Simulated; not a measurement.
## LaSb2Pd (P4/nmm): ballistic conductance

Is LaSb2Pd (P4/nmm) a good ballistic conductor along one low-index direction?

Main program and level: unnamed code; plane-wave DFT, LDA, PAW files; ballistic transport by layer matching (Landauer), zero bias.

### Step 1. Starting point

Symmetry: P4/nmm, No. 129, tetragonal system. Conventional cell: a = 4.534 Å, b = 4.534 Å, c = 10.139 Å, α = 90.00°, β = 90.00°, γ = 90.00°. Nearest to La lie 8 Sb at 3.39 to 3.40 Å and 4 Pd at 3.40 Å. Nearest to Sb lie 4 Sb at 3.21 Å and 4 La at 3.40 Å. Sb has 4 Pd at 2.69 Å and 4 La at 3.39 Å nearest. Nearest to Pd lie 4 Sb at 2.69 Å and 4 Pd at 3.21 Å and 4 La at 3.40 Å. Farther neighbours are not listed.

Coordinates:

```cif
data_structure
_symmetry_space_group_name_H-M 'P4/nmm:1'
_symmetry_Int_Tables_number 129
_cell_length_a 4.5337
_cell_length_b 4.5337
_cell_length_c 10.1390
_cell_angle_alpha 90.000
_cell_angle_beta 90.000
_cell_angle_gamma 90.000
_cell_volume 208.40
loop_
_atom_site_label
_atom_site_type_symbol
_atom_site_symmetry_multiplicity
_atom_site_Wyckoff_symbol
_atom_site_fract_x
_atom_site_fract_y
_atom_site_fract_z
_atom_site_occupancy
La1 La 2 c 0.00000 0.50000 0.74957 1
Sb1 Sb 2 a 0.50000 0.50000 0.00000 1
Sb2 Sb 2 c 0.00000 0.50000 0.35766 1
Pd1 Pd 2 b 0.50000 0.50000 0.50000 1
```

### Step 2. Ground state

A single point of the primitive cell comes first: the pressure and the density of states show where the cell and the Fermi level stand.

File input.yaml:

```yaml
crystal:
  lattice:
    - [4.53368656, 0.0, 0.0]
    - [0.0, 4.53368656, 0.0]
    - [0.0, 0.0, 10.13899602]
  atoms:
    - { symbol: La, position: [0.0, 0.5, 0.74957203] }
    - { symbol: La, position: [0.5, 0.0, 0.25042797] }
    - { symbol: Sb, position: [0.5, 0.5, 0.0] }
    - { symbol: Sb, position: [0.0, 0.0, 0.0] }
    - { symbol: Sb, position: [0.0, 0.5, 0.35765992] }
    - { symbol: Sb, position: [0.5, 0.0, 0.64234008] }
    - { symbol: Pd, position: [0.5, 0.5, 0.5] }
    - { symbol: Pd, position: [0.0, 0.0, 0.5] }
hamiltonian:
  xc: lda
scf:
  occupations: { method: fermi_dirac, width: 0.1 }
kpoints:
  mp_grid: { grid: [9, 9, 4] }
output:
  dos: { projected: false, e_range: [-8, 6], de: 0.05 }
  forces: true
  stress: true
  write_potential: true
  write_density: true
  volumetric_format: npy
  elf: true
```

On the command line:

```
dft run input.yaml --threads 2 --pin off --max-ram 4096MiB --backend cpu --events-out ev --progress --plain --runs-dir out
```

Numbers of over 12 decimals in the logs are rounded to 6 here.

The log of the run:

```text
Engine: dft, x86_64-unknown-linux-gnu
Pseudopotentials: kind: paw
Pseudopotential: La, paw, valence charge 11, recommended cutoff 420 eV (normal), La.paw
Pseudopotential: Sb, paw, valence charge 15, recommended cutoff 420 eV (normal), Sb.paw
Pseudopotential: Pd, paw, valence charge 18, recommended cutoff 420 eV (normal), Pd.paw
Functional definition: SPW92
  exchange = slater_x
  correlation = pw_c
Crystal: 8 atoms, lattice volume = 208.400 Å³
Basis set: ecut = 420 eV, 4089 PW (Γ)
Bands: 71, of which v1, the nominal top of the filled ones, is band 59 counted from 1 (58 counted from 0)
Symmetry: 16 space group operations
Space group: P4/nmm (ITA 129), of the structure as read, at distance tolerance 5.9e-5 Å
k-points: 45 of 324
Non-local potential: La, projectors of the file, l = 0: 3, l = 1: 2, l = 2: 2, l = 3: 3
Non-local potential: Sb, projectors of the file, l = 0: 2, l = 1: 2, l = 2: 2, l = 3: 2
Non-local potential: Pd, projectors of the file, l = 0: 2, l = 1: 2, l = 2: 2, l = 3: 1
PAW form: soft (Blöchl's): semilocal exchange-correlation on the pseudo side does not see the compensation charge
PAW frozen core: La, regenerated for the run's functional, and the local potential with it (the file was generated under x = pbe(κ = 0.804, μ = 0.219515), c = pbe(β = 0.066725))
PAW frozen core: Sb, regenerated for the run's functional, and the local potential with it (the file was generated under x = pbe(κ = 0.804, μ = 0.219515), c = pbe(β = 0.066725))
PAW frozen core: Pd, regenerated for the run's functional, and the local potential with it (the file was generated under x = pbe(κ = 0.804, μ = 0.219515), c = pbe(β = 0.066725))
PAW one-centre angular grid: La, 590 points (default); XC on 64 Gauss nodes
PAW one-centre angular grid: Sb, 590 points (default); XC on 64 Gauss nodes
PAW one-centre angular grid: Pd, 590 points (default); XC on 64 Gauss nodes
Initial density: superposition of atomic densities (neutral atoms: chi_scale 0, normalization atom), corrected by the library's trained network
Initial wavefunctions: pseudopotential atomic-orbital guess
Functional: x = slater, c = lda
SCF iter   1: F=—  HF=-51191.970442 eV  |F-HF|=—  |Δ(HF+E_count)|=         —  Δρ=9.74e-3  dr2=4.29e-1  ethr=1.77e-3  ⟨swp⟩=6.5  Hψ=11860  notcnv=0
preconditioner: auto → Kerker (q_TF=auto, 2.482 Å⁻¹)  [metal: Δε(μ)=0.032 eV  Ē_g=7.956 eV  σ=0.100 eV  W_gap=0.08  n_scr=56 (ndim 8)  ℏωp=19.6 eV  f_vac=0.000  D(μ)=5.45/eV (n_scr^D=38)]
SCF iter   2: F=—  HF=-51191.934100 eV  |F-HF|=—  |Δ(HF+E_count)|=   3.63e-2  Δρ=4.34e-3  dr2=5.45e-2  ethr=3.63e-4  ⟨swp⟩=2.2  Hψ=4995  notcnv=0
SCF iter   3: F=—  HF=-51191.926847 eV  |F-HF|=—  |Δ(HF+E_count)|=   7.25e-3  Δρ=2.05e-3  dr2=2.66e-2  ethr=4.62e-5  ⟨swp⟩=2.0  Hψ=4337  notcnv=0
SCF iter   4: F=—  HF=-51191.923199 eV  |F-HF|=—  |Δ(HF+E_count)|=   3.65e-3  Δρ=3.77e-4  dr2=1.38e-3  ethr=2.25e-5  ⟨swp⟩=2.0  Hψ=4955  notcnv=0
SCF iter   5: F=—  HF=-51191.922974 eV  |F-HF|=—  |Δ(HF+E_count)|=   2.25e-4  Δρ=1.33e-4  dr2=1.17e-4  ethr=1.17e-6  ⟨swp⟩=2.0  Hψ=5438  notcnv=0
SCF iter   6: F=—  HF=-51191.922969 eV  |F-HF|=—  |Δ(HF+E_count)|=   5.22e-6  Δρ=4.66e-5  dr2=2.46e-5  ethr=9.88e-8  ⟨swp⟩=2.0  Hψ=5350  notcnv=0
SCF iter   7: F=—  HF=-51191.923120 eV  |F-HF|=—  |Δ(HF+E_count)|=   1.51e-4  Δρ=1.68e-5  dr2=1.53e-6  ethr=2.09e-8  ⟨swp⟩=1.9  Hψ=3901  notcnv=0
SCF iter   8: F=—  HF=-51191.923120 eV  |F-HF|=—  |Δ(HF+E_count)|=   1.92e-7  Δρ=5.72e-6  dr2=1.56e-7  ethr=1.30e-9  ⟨swp⟩=2.0  Hψ=5301  notcnv=0
SCF iter   9: F=-51191.923120 eV  HF=-51191.923120 eV  |F-HF|=2.29e-8  |Δ(HF+E_count)|=   3.44e-8  Δρ=2.30e-6  dr2=2.81e-8  ethr=8.47e-11  ⟨swp⟩=12.8  Hψ=25086  notcnv=0
SCF 1 converged in 9 iterations: F = -51191.923120 eV  dr2 = 2.81e-8
  greatest PAW one-centre occupation: 0.998 electrons in one spin orbital (limit 2), on the Sb atom at site 3 (counted from 0), in its partial waves of l = 2
SCF converged after 9 iterations
Free energy (F): -51191.923120 eV
Harris-Foulkes:  -51191.923120 eV  (|F-HF|=2.29e-8)
Internal energy: -51191.755958 eV  (E = F + TS)
E sigma→0 (E₀):  -51191.839539 eV
Entropy (-TS):   -0.167161 eV (-20.895 meV/atom)
Fermi energy:    12.213318 eV
--- Per-component energies (eV) ---
  E_band       = -1141.004158
  E_kinetic    = 2248.491086
  E_local      = -14509.473893  (includes V_loc(G=0)·N_el)
  E_nonlocal   = 2114.573731
  E_hartree    = 6452.997868
  E_xc         = -1165.378777
  E_vxc        = -1109.460271  (∫ρ·V_xc dr)
  E_paw        = -35446.878121  (= ΣΔE_a)
  E_vpaw       = -2791.145158  (= ΣTr[D̂ρ^β])
  E_aug_tail   = 0.000374  (compensation charges beyond the density's cutoff)
  E_ewald      = -10890.330420
  E_core_change = 4.242194  (= ΣΔE_core)
  E_smearing   = -0.167161  (= −TS)
  E_closure    = 0.000000  (closes the sum)
  Σ components = -51191.923120   (vs F -51191.923120, Δ=0.00e0)
--- Forces (eV/Å), atoms counted from 1 ---
  atom   1  La     0.00000000     0.00000000    -0.20558173
  atom   2  La    -0.00000000     0.00000000     0.20558173
  atom   3  Sb    -0.00000000     0.00000000     0.00000000
  atom   4  Sb     0.00000000     0.00000000    -0.00000000
  atom   5  Sb    -0.00000000     0.00000000     0.13525301
  atom   6  Sb     0.00000000     0.00000000    -0.13525301
  atom   7  Pd    -0.00000000     0.00000000     0.00000000
  atom   8  Pd     0.00000000     0.00000000    -0.00000000
  max |Σ_I F_I| component: 5.55e-17 eV/Å
--- Stress (GPa, compression-positive) ---
       -5.146204      -0.000000       0.000000
       -0.000000      -5.146204      -0.000000
        0.000000      -0.000000      -4.645239
  P = ⅓ Tr σ = -4.9792 GPa (-49.792 kbar)
--- Band table (eV; the first three rows and the last of 45) ---
  k-point 0: bands = [... 55 lower, 10.7942, 11.0144, 12.5496, 12.9472, 13.2134, 13.2134, 13.5345, 13.9196, ... 8 higher]
  k-point 1: bands = [... 55 lower, 10.7868, 11.1921, 12.4492, 12.7274, 13.2465, 13.2465, 13.5650, 13.9198, ... 8 higher]
  k-point 2: bands = [... 55 lower, 10.8649, 11.4161, 12.3691, 12.4696, 13.2824, 13.2824, 13.5846, 13.9053, ... 8 higher]
  k-point 44: bands = [... 55 lower, 10.6629, 10.6960, 10.7227, 11.2546, 11.4122, 13.9505, 13.9805, 13.9936, ... 8 higher]
```

Elapsed: 36 s, on 2 threads of AMD EPYC 7R43, shared host; peak memory 0.83 GiB.

The column dr2 measures how far the density is from self-consistency, as an energy; F and HF (Harris–Foulkes) agree once it is small.

Numbers from this step:

* free energy: -51191.9231 eV
* energy at zero smearing: -51191.8395 eV
* Fermi energy: 12.21 eV
* pressure: -4.979 GPa

The density of states has structure finer than the step of the table below, so its rows give means over 0.5 eV, whole bins alone (the curve runs from -8 to 1.75 eV). Peaks (eV: height): -3.80: 14.0, -3.60: 12.2, -3.20: 11.0, -2.60: 16.8, -1.70: 9.44, -0.20: 7.56.

Cut short of the highest computed levels, where the bands run out. The density of states by energy, zero at the Fermi level; means over each step:

```
energy (eV)  density of states (states/eV a cell)
       -7.5                                 0.576
       -7.0                                 0.410
       -6.5                                 0.101
       -6.0                                     0
       -5.5                                     0
       -5.0                                  2.62
       -4.5                                  6.46
       -4.0                                  9.18
       -3.5                                  9.51
       -3.0                                  9.74
       -2.5                                  12.0
       -2.0                                  5.40
       -1.5                                  7.20
       -1.0                                  6.65
       -0.5                                  4.42
        0.0                                  5.15
        0.5                                  3.61
        1.0                                  2.18
        1.5                                  9.71
```

ELF in the ac plane at fractional y = 0.000, with atoms of La and Sb and Pd within 0.2 Å of it. It is the smooth field of the valence electrons, not physical close to the nuclei.

Values, 24 rows by 14 columns, each cell a mean:
```
0.02 0.09 0.29 0.38 0.38 0.21 0.09 0.07 0.13 0.29 0.40 0.36 0.21 0.04
0.27 0.34 0.42 0.46 0.34 0.14 0.06 0.04 0.08 0.21 0.41 0.45 0.40 0.31
0.58 0.60 0.60 0.45 0.23 0.08 0.04 0.03 0.05 0.13 0.31 0.54 0.60 0.59
0.67 0.61 0.47 0.26 0.14 0.09 0.10 0.10 0.09 0.10 0.17 0.34 0.53 0.64
0.33 0.28 0.22 0.20 0.25 0.34 0.40 0.42 0.38 0.30 0.22 0.19 0.24 0.31
0.14 0.16 0.23 0.40 0.53 0.56 0.53 0.52 0.54 0.56 0.49 0.32 0.20 0.14
0.16 0.23 0.39 0.56 0.53 0.42 0.33 0.31 0.37 0.46 0.56 0.51 0.32 0.19
0.24 0.30 0.45 0.52 0.40 0.23 0.06 0.03 0.10 0.31 0.45 0.53 0.39 0.27
0.24 0.26 0.36 0.44 0.35 0.14 0.01 0.00 0.03 0.24 0.39 0.44 0.31 0.25
0.35 0.29 0.26 0.36 0.35 0.25 0.11 0.08 0.16 0.30 0.37 0.31 0.26 0.32
0.51 0.49 0.36 0.27 0.35 0.34 0.30 0.29 0.32 0.36 0.33 0.28 0.42 0.50
0.32 0.47 0.47 0.27 0.28 0.35 0.36 0.35 0.36 0.33 0.25 0.34 0.50 0.41
0.42 0.49 0.44 0.26 0.23 0.24 0.24 0.24 0.24 0.24 0.22 0.32 0.49 0.47
0.48 0.42 0.32 0.25 0.20 0.13 0.10 0.09 0.11 0.16 0.22 0.27 0.36 0.45
0.26 0.26 0.26 0.20 0.13 0.13 0.20 0.23 0.17 0.12 0.15 0.23 0.26 0.26
0.25 0.24 0.18 0.14 0.29 0.58 0.75 0.78 0.71 0.47 0.20 0.14 0.21 0.25
0.20 0.15 0.10 0.28 0.67 0.82 0.70 0.63 0.76 0.80 0.54 0.15 0.11 0.17
0.13 0.09 0.09 0.43 0.79 0.72 0.19 0.05 0.41 0.80 0.71 0.23 0.08 0.10
0.18 0.12 0.10 0.39 0.77 0.78 0.41 0.26 0.58 0.82 0.68 0.21 0.10 0.15
0.50 0.39 0.21 0.23 0.53 0.77 0.79 0.77 0.80 0.71 0.41 0.17 0.27 0.45
0.70 0.67 0.54 0.29 0.22 0.33 0.45 0.48 0.41 0.27 0.21 0.39 0.60 0.69
0.45 0.49 0.55 0.53 0.32 0.14 0.10 0.09 0.11 0.20 0.40 0.57 0.53 0.47
0.12 0.21 0.36 0.47 0.45 0.25 0.12 0.10 0.16 0.34 0.49 0.43 0.31 0.16
0.00 0.04 0.25 0.38 0.42 0.27 0.14 0.11 0.17 0.35 0.42 0.35 0.15 0.01
```
Columns run along a (4.5 Å), rows up along c (10.1 Å). Atoms in or near the plane, at fractional coordinates: La at (0.50, 0.25), Sb at (0.00, 0.00), Sb at (0.50, 0.64), Pd at (0.00, 0.50).

Valence density in the ac plane at fractional y = 0.000, with atoms of La and Sb and Pd within 0.2 Å of it. It is the smooth field of the valence electrons, not physical close to the nuclei.

Ten steps, logarithmic in the rise over the least value, from '_' (0 e/Å³) to '@' (19 e/Å³), each cell a mean:
```
@@##==::..__________..--++%%
++==::..____________..::--==
::::..________________....::
..________________________..
____________________________
________............________
______..::--====--::..______
____....--++%%%%##==::..____
......::--**@@@@%%++::......
==--::::::==####**--::::::--
##**==::::::----::::::--++##
@@%%**--............::==##%%
%%%%++::..________....--**%%
**++--..____________..::==++
::::....__........____....::
______....::------::..______
______..--==========::..____
______::--==========--..____
______..--==========--..____
______..::--======--::______
............::::::..........
--::::....__________....::--
##++--::..__________..::==**
@@%%++::..__________..--**@@
```
Columns run along a (4.5 Å), rows up along c (10.1 Å). Atoms in or near the plane, at fractional coordinates: La at (0.50, 0.25), Sb at (0.00, 0.00), Sb at (0.50, 0.64), Pd at (0.00, 0.50).

Electrostatic potential energy in the ac plane at fractional y = 0.000, with atoms of La and Sb and Pd within 0.2 Å of it. With pseudopotentials it is smooth inside the atoms' cores, unlike the true potential.

Ten even steps from '0' (-36 eV) to '9' (16 eV), each cell a mean:
```
44479999998544
45689999999754
78999999999988
99999999999999
99999999999999
99999888899999
99998654578999
99986444447999
99985444446999
67886444457887
02588755678741
00279988998610
00389999999620
34799999999864
88999888899998
99998644578999
99985100036899
99973036115899
99974013026899
99987421257999
99998776788999
66899999999876
44579999998644
44468999998544
```
Columns run along a (4.5 Å; values clipped at the 3rd and 97th percentile), rows up along c (10.1 Å). Atoms in or near the plane, at fractional coordinates: La at (0.50, 0.25), Sb at (0.00, 0.00), Sb at (0.50, 0.64), Pd at (0.00, 0.50).

The pressure of -5.0 GPa shows that this functional would shrink the cell, by an amount that the stiffness sets; the lattice is kept as given.

### Step 3. Current along the normal of (001)

The cell is set up so that its first two vectors span the (001) plane. A perfect crystal passes every channel, so the count of right-moving states at the Fermi level is the result. The mesh across the current, 16×16, is finer than the density's, because channels open and close sharply across the zone. Energies from -0.27 to 0.27 eV in steps of 0.036 eV cover the slope of the Fermi function at 300 K, so the program can form a conductance.

System of this step: LaSb2Pd. The structure is tetragonal, space group P4/nmm (No. 129). The conventional cell has a = 4.534 Å, b = 4.534 Å, c = 10.139 Å, α = 90.00°, β = 90.00°, γ = 90.00°. Sb has 4 Sb at 3.21 Å and 4 La at 3.40 Å nearest. Nearest to La lie 8 Sb at 3.39 to 3.40 Å and 4 Pd at 3.40 Å. Nearest to Sb lie 4 Pd at 2.69 Å and 4 La at 3.39 Å. Pd has 4 Sb at 2.69 Å and 4 Pd at 3.21 Å and 4 La at 3.40 Å nearest. built on the (0 0 1) plane. Farther neighbours are not listed.

File input.yaml:

```yaml
crystal:
  lattice:
    - [4.53368656, 0.0, 0.0]
    - [0.0, 4.53368656, 0.0]
    - [0.0, 0.0, 10.13899602]
  atoms:
    - { symbol: Sb, position: [0.0, 0.0, 0.0] }
    - { symbol: Sb, position: [0.5, 0.5, 0.0] }
    - { symbol: La, position: [0.5, 0.0, 0.25042797] }
    - { symbol: Sb, position: [0.0, 0.5, 0.35765992] }
    - { symbol: Pd, position: [0.0, 0.0, 0.5] }
    - { symbol: Pd, position: [0.5, 0.5, 0.5] }
    - { symbol: Sb, position: [0.5, 0.0, 0.64234008] }
    - { symbol: La, position: [0.0, 0.5, 0.74957203] }
hamiltonian:
  xc: lda
scf:
  occupations: { method: fermi_dirac, width: 0.1 }
kpoints:
  mp_grid: { grid: [9, 9, 4] }
output:
  transmission:
    leads: [[0, 0]]
    kmesh: [16, 16]
    e_range: [-0.27, 0.27]
    de: 0.036
```

The log of the run:

```text
[...]
Crystal: 8 atoms, lattice volume = 208.400 Å³
Basis set: ecut = 420 eV, 4089 PW (Γ)
Bands: 71, of which v1, the nominal top of the filled ones, is band 59 counted from 1 (58 counted from 0)
Symmetry: 16 space group operations
[...]
k-points: 45 of 324
[...]
SCF iter   1: F=—  HF=-51191.970419 eV  |F-HF|=—  |Δ(HF+E_count)|=         —  Δρ=9.74e-3  dr2=4.29e-1  ethr=1.77e-3  ⟨swp⟩=6.4  Hψ=11822  notcnv=0
[...]
SCF iter   9: F=-51191.923120 eV  HF=-51191.923120 eV  |F-HF|=2.45e-8  |Δ(HF+E_count)|=   3.50e-8  Δρ=2.33e-6  dr2=2.99e-8  ethr=8.47e-11  ⟨swp⟩=6.3  Hψ=11046  notcnv=0
SCF 1 converged in 9 iterations: F = -51191.923120 eV  dr2 = 2.99e-8
[...]
transmission: 70 of 630 steps passed
transmission: 126 of 630 steps passed
[...]
transmission: 630 of 630 steps passed
SCF converged after 9 iterations
Free energy (F): -51191.923120 eV
[...]
Internal energy: -51191.755958 eV  (E = F + TS)
E sigma→0 (E₀):  -51191.839539 eV
Entropy (-TS):   -0.167161 eV (-20.895 meV/atom)
Fermi energy:    12.213319 eV
[...]
--- Band table (eV; the first three rows and the last of 45) ---
  k-point 0: bands = [... 55 lower, 10.7942, 11.0144, 12.5496, 12.9472, 13.2134, 13.2134, 13.5345, 13.9196, ... 8 higher]
  k-point 1: bands = [... 55 lower, 10.7868, 11.1921, 12.4492, 12.7274, 13.2465, 13.2465, 13.5650, 13.9198, ... 8 higher]
  k-point 2: bands = [... 55 lower, 10.8649, 11.4161, 12.3691, 12.4696, 13.2824, 13.2824, 13.5846, 13.9053, ... 8 higher]
  k-point 44: bands = [... 55 lower, 10.6629, 10.6960, 10.7227, 11.2546, 11.4122, 13.9505, 13.9805, 13.9936, ... 8 higher]
--- Transmission ---
  basis      : 177 plane waves across, 14 finite elements along
  points     : 45, standing for a mesh of 16 x 16
  filling    : by the input's occupations and mesh, since the crystals that have channels conduct as metals do. If one of these is a semiconductor, that mesh has misplaced its level
  energies   : 16 from -0.270000 to 0.270000 eV about the Fermi level, 0.036000 eV apart; the leads are filled to 0.000000 eV, and channels, transmission and decay are at 0.018000 eV
  crystal 0  : Sb4La2Pd2, at the sites [0, 0], period 10.1390 Å: whole cells are its period
    offset         : up to 0.0000 Å between an atom of the period and one for which it stands
    filled         : 17.0 meV over the level at which it is neutral
    channels       : 5.312500e-1 a spin
    conductance    : 2.1592e14 S/m² at 300 K; may be off by some 0.1 % by where its bands' edges are placed, 30.8 % from the k-mesh, 4.2 % from the distance to neutral
    slowest decay  : 0.0272 /Å at (0.2500, 0.2500)
```

Elapsed: 23 min, on 2 threads; peak memory 0.82 GiB.

Numbers from this step:

```yaml
cell_area: 20.55 Å²
ballistic_conductance_of_the_lead: 2.16e14 S/m²
estimated_errors_of_the_lead_s_conductance: 0.1, 30.8, 4.2 % (band edges, k-mesh, distance from neutral)
lead_conductance_per_cell: 0.5728 G₀
```

(Continued in part 2 of 2.)

[Logs are printed without paths, hosts, clocks, repeated set-up lines and the standing remarks that a program may print on its own settings, such as how far it seeks lower states.]

[Hosts, paths, dates, database ids (printed as entryN), source tags and the programs' standing remarks are cut or masked in the printed files.]
